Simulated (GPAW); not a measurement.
Consider LiMnO2 (C2/m).

```
Mn O Li
1.0
     5.44074    0.00000    0.00000
     0.35268    1.40494    4.80626
     0.35268   -1.40494    4.80626
Mn O Li
2 4 2
Direct
  0.00000 0.00000 0.00000
  0.50000 0.50000 0.50000
  0.89051 0.38312 0.38312
  0.39051 0.88312 0.88312
  0.60949 0.11688 0.11688
  0.10949 0.61688 0.61688
  0.25000 0.25000 0.25000
  0.75000 0.75000 0.75000
```

Absorber: atom 3, with 2 Mn at 1.92 Å, 2 Li at 2.09 Å, 1 Li at 2.26 Å and 1 Mn at 2.33 Å (distorted octahedral, site symmetry m). Method: GPAW, LDA + U (Mn 4 eV), full core hole (charged cell), 32-atom cell with 6.4 Å between holes, 3×3×2 k points, dipole transitions, Gaussian full width 0.9 eV up to 4 eV, rising linearly to 3.5 eV at 25 eV.

Where do the maxima of the O K edge fall?

Main maxima up to 24 eV above the zero (height): 0.2 eV (0.94), 2.8 eV (1.24), 7.1 eV (2.05) and 9.9 eV (2.23). A K edge sees empty p states; the first features are O p mixed into the empty d states of the Mn neighbours, and the broad ones above probably into the cations' higher empty bands. The total-energy difference plus the lowest empty eigenvalue puts the zero at 525.20 eV. The functional and the charged cell's background leave an error in such absolute values: in the free atom LDA prices this hole 4.1 eV below PBE (computed apart), and PBE is itself good to a few eV.

The O K spectrum (energy from the lowest empty level; intensity scaled to a mean of 1 over the first 20 eV; polarised curves are means over the symmetry-equivalent atoms):

```tsv
E (eV)	isotropic	ε ∥ x	ε ∥ y	ε ∥ z
-2.00	0.00	0.00	0.00	0.00
-1.25	0.00	0.00	0.00	0.00
-0.50	0.22	0.11	0.24	0.33
0.25	0.93	0.32	1.50	0.95
1.00	0.42	0.34	0.49	0.41
1.75	0.96	1.26	0.73	0.91
2.50	1.20	1.57	1.02	1.02
3.25	0.93	0.77	1.25	0.76
4.00	0.18	0.15	0.24	0.15
4.75	0.13	0.22	0.08	0.09
5.50	0.65	0.87	0.49	0.58
6.25	1.60	1.90	1.35	1.55
7.00	2.05	2.40	1.72	2.02
7.75	1.99	2.32	1.75	1.90
8.50	2.02	2.23	1.88	1.96
9.25	2.12	1.80	2.42	2.14
10.00	2.22	1.49	2.96	2.22
10.75	1.94	1.36	2.59	1.87
11.50	1.39	1.11	1.73	1.32
12.25	0.95	0.79	1.08	0.98
13.00	0.72	0.56	0.74	0.87
13.75	0.63	0.46	0.52	0.89
14.50	0.58	0.43	0.44	0.87
15.25	0.53	0.43	0.46	0.70
16.00	0.48	0.42	0.50	0.51
16.75	0.46	0.40	0.57	0.41
17.50	0.47	0.36	0.66	0.41
18.25	0.48	0.33	0.69	0.43
19.00	0.45	0.31	0.62	0.41
19.75	0.40	0.31	0.50	0.38
20.50	0.38	0.35	0.42	0.36
21.25	0.40	0.43	0.41	0.37
22.00	0.47	0.54	0.44	0.43
22.75	0.55	0.67	0.48	0.51
23.50	0.62	0.78	0.50	0.58
24.25	0.67	0.87	0.50	0.64
25.00	0.71	0.96	0.49	0.69
25.75	0.78	1.09	0.48	0.77
26.50	0.90	1.26	0.52	0.92
27.25	1.06	1.43	0.64	1.12
28.00	1.23	1.53	0.83	1.32
28.75	1.34	1.53	1.07	1.41
29.50	1.36	1.42	1.30	1.35
30.25	1.30	1.26	1.46	1.19
31.00	1.20	1.10	1.49	0.99
31.75	1.07	0.97	1.40	0.84
```

The hole lies in one spin channel, while the script sums the empty states of both and takes the lower zero; where the two channels are split, this blurs and shifts the curve. The spins start antiferromagnetically in a simple order, which needn't be the measured one; gap and edge can depend on it. The holes are only 6.4 Å apart, so the shape is probably not converged with cell size; no larger cell was run here. The mesh is coarse (0.46 Å⁻¹ between points), so small maxima may be mesh ripples. The structure is a computed Materials Project entry and may be a hypothetical form.

Measured cost of the runs behind these results (GPAW, LDA+U, spin-polarised, LiMnO2, cutoff 500 eV), all on 4 MPI ranks of Intel Xeon 6975P-C (Granite Rapids), shared host:

| run | atoms | k-mesh | spectrum's k-mesh | empty bands | core hole | wall time |
| --- | --- | --- | --- | --- | --- | --- |
| SCF | 8 | 4×8×8 | – | – | – | 1.8 min |
| core-level spectrum | 32 | 2×2×2 | 3×3×2 | 217 | FCH | 12 min |

[Banner, clock and machine lines of the logs are left out without a mark of their own.]

[Logs are printed without paths, hosts, clocks, repeated set-up lines and the standing remarks that a program may print on its own settings, such as how far it seeks lower states.]

[Hosts, paths, dates, database ids (printed as entryN), source tags and the programs' standing remarks are cut or masked in the printed files.]

[Lists of maxima count a maximum above −3 eV only where it reaches 4 % of the highest in the window and stands out from its surroundings by 2 % of it (1.5 % where it reaches 55 %); shoulders and weaker maxima are passed over, and of the rest the first, up to two pre-edge ones and the few strongest are named.]
